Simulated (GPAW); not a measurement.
Records of electronic-structure calculations.

## Si K ELNES/XANES of Sc on a Y site in YSi2Rh3 from DFT

The cell holds 18 atoms: 9 Rh, 1 Sc, 2 Y and 6 Si. Cell: a = 6.552 Å, b = 6.552 Å, c = 6.552 Å, α = 92.6°, β = 92.6°, γ = 92.6°. It derives from YSi2Rh3. Sc on a Y site, neutral, in a 18-site supercell of YSi2Rh3, atoms relaxed.

| Quantity | Value |
| --- | --- |
| method | X-ray absorption from dipole matrix elements to empty bands, plane-wave PAW PBE (and 2 further levels or steps) |
| program | GPAW 26.7.0 |
| settings of one run | absorber element Si, edge K, core hole XCH, cutoff 400 eV, 3×3×3 k-mesh, smearing width 0.1 eV, charge keyword -1 e, hole distance 6.552 Å, k mesh spectrum 4×4×4, empty bands 192, core width tabulated 0.48 eV |
| cost | 7 runs, 19 min in all on 4 MPI ranks of Intel Xeon Platinum 8488C (Sapphire Rapids), shared host (the runs of this entry) |
| notes | The mesh is coarse (0.24 Å⁻¹ between points), so small maxima may be mesh ripples. |
| absorber and edge | Si K, atom 14 of the ground-state input (counted from 1) |
| surroundings | 2 Rh at 2.35 Å, 2 Rh at 2.41 Å and 2 Rh at 2.46 Å (distorted trigonal prismatic; 3.0 Å from the defect atom) |
| highest intensity below 16 eV | 3.9 eV above the zero, height 2.02 |
| photon energy of the zero, with the added terms | 1836.7 eV (raw 1851.7 eV; uncertain by a few eV) |

The Si K edge of atom 14, with 2 Rh at 2.35 Å, 2 Rh at 2.41 Å and 2 Rh at 2.46 Å (distorted trigonal prismatic; 3.0 Å from the defect atom), has its highest intensity of the first 16 eV at 3.9 eV above the zero, near 1841 eV in photon energy (uncertain by a few eV), 2.0 times the mean level of the first 20 eV (Gaussian full width 0.9 eV up to 4 eV, rising linearly to 3.5 eV at 25 eV). The Si K spectra of the 2 sites differ in shape by up to 0 % r.m.s. after the best shift, and their zeros spread over 0.00 eV. The sites prove equivalent by symmetry, so this is no comparison of near and far.

[Hosts, paths, dates, database ids (printed as entryN), source tags and the programs' standing remarks are cut or masked in the printed files.]

[Lists of maxima count a maximum above −3 eV only where it reaches 4 % of the highest in the window and stands out from its surroundings by 2 % of it (1.5 % where it reaches 55 %); shoulders and weaker maxima are passed over, and of the rest the first, up to two pre-edge ones and the few strongest are named.]
